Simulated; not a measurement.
## Re (P6_3/mmc, 2 atoms in the cell): heat capacity C_V against temperature, fitted and tested on a withheld row

System: Re (P6_3/mmc, 2 atoms in the cell), 2 Re in the cell. Cell as run: a = 2.751, b = 2.751, c = 4.441 Å, angles 90.0, 90.0, 120.0°, 2 atoms. From the study “Re (P6_3/mmc, 2 atoms in the cell): from the cell to its phonons”.

Method: DFT PBEsol, scalar-relativistic, plane waves, PAW; PAW set soft_1. Settings shared by all rows: cutoff 420 eV, 21×21×12 k-mesh, 3×3×2 q-mesh, Methfessel-Paxton occupations, smearing width 0.2 eV, PAW set soft 1. The q mesh stands for a supercell only 8.3 Å across, so branches between the solved wavevectors are rough. Spin-orbit coupling is left out, which can matter for the heavy elements here. These are harmonic frequencies at zero temperature: anharmonic shifts, linewidths and thermal expansion are left out.

Harmonic thermodynamic functions per atom, from the density of states. Interpolated from a 3×3×2 q mesh, rough between the solved points.

Results; the value marked ? is withheld:

| temperature (K) | heat capacity C_V (J/mol-atom/K) |
| --- | --- |
| 0 | 0.00 |
| 50 | 8.31 |
| 100 | 17.94 |
| 200 | 22.85 |
| 300 | 23.98 |
| 400 | 24.39 |
| 500 | ? |
| 600 | 24.70 |
| 700 | 24.76 |
| 800 | 24.80 |
| 900 | 24.83 |
| 1000 | 24.85 |

What heat capacity C_V should the row at temperature = 500 K hold? Fit a suitable law to the other rows.

**Law.** At high temperature the harmonic heat capacity approaches 3R as C_V = 3R (1 − Θ²/20T² + b/T⁴), a parabola in 1/T², with Θ the second-moment Debye temperature. Only rows above 0.85 × 3R are used. In symbols, C_V = c0 + c1 w + c2 w², w = 10⁴/T², with heat capacity C_V in J/mol-atom/K.

**Fit.** Least squares on 8 rows gives c0 = 24.9398, c1 = -8.8746 and c2 = 2.0627.

| temperature (K) | w | computed | fit | computed − fit |
| --- | --- | --- | --- | --- |
| 200 | 0.25 | 22.85 | 22.850 | 0.000 |
| 300 | 0.11111 | 23.98 | 23.979 | 0.001 |
| 400 | 0.0625 | 24.39 | 24.393 | -0.003 |
| 600 | 0.027778 | 24.70 | 24.695 | 0.005 |
| 700 | 0.020408 | 24.76 | 24.760 | 0.000 |
| 800 | 0.015625 | 24.80 | 24.802 | -0.002 |
| 900 | 0.012346 | 24.83 | 24.831 | -0.001 |
| 1000 | 0.01 | 24.85 | 24.851 | -0.001 |

The intercept, 24.94, stands against 3R = 24.94 J/(mol K). From the linear term, Θ = √(−20 × 10⁴ c1 / c0) = 267 K.

**Prediction.** At temperature = 500 K, w = 0.04, so the law predicts 24.588 J/mol-atom/K. The computed value is 24.59 J/mol-atom/K, within one unit of its last digit of the prediction. The row lies between fitted rows, so this is an interpolation. The miss is of the size of the rounding of the printed values.

Cost of the run (DFPT phonons, PBEsol, Re, 2 atoms, k-mesh 21×21×12, cutoff 420 eV, q-mesh 3×3×2): 7.6 min of wall time on 4 threads of Intel Xeon at 2.50GHz (Skylake/Cascade Lake), shared host.

[Hosts, paths, dates, database ids (printed as entryN), source tags and the programs' standing remarks are cut or masked in the printed files.]
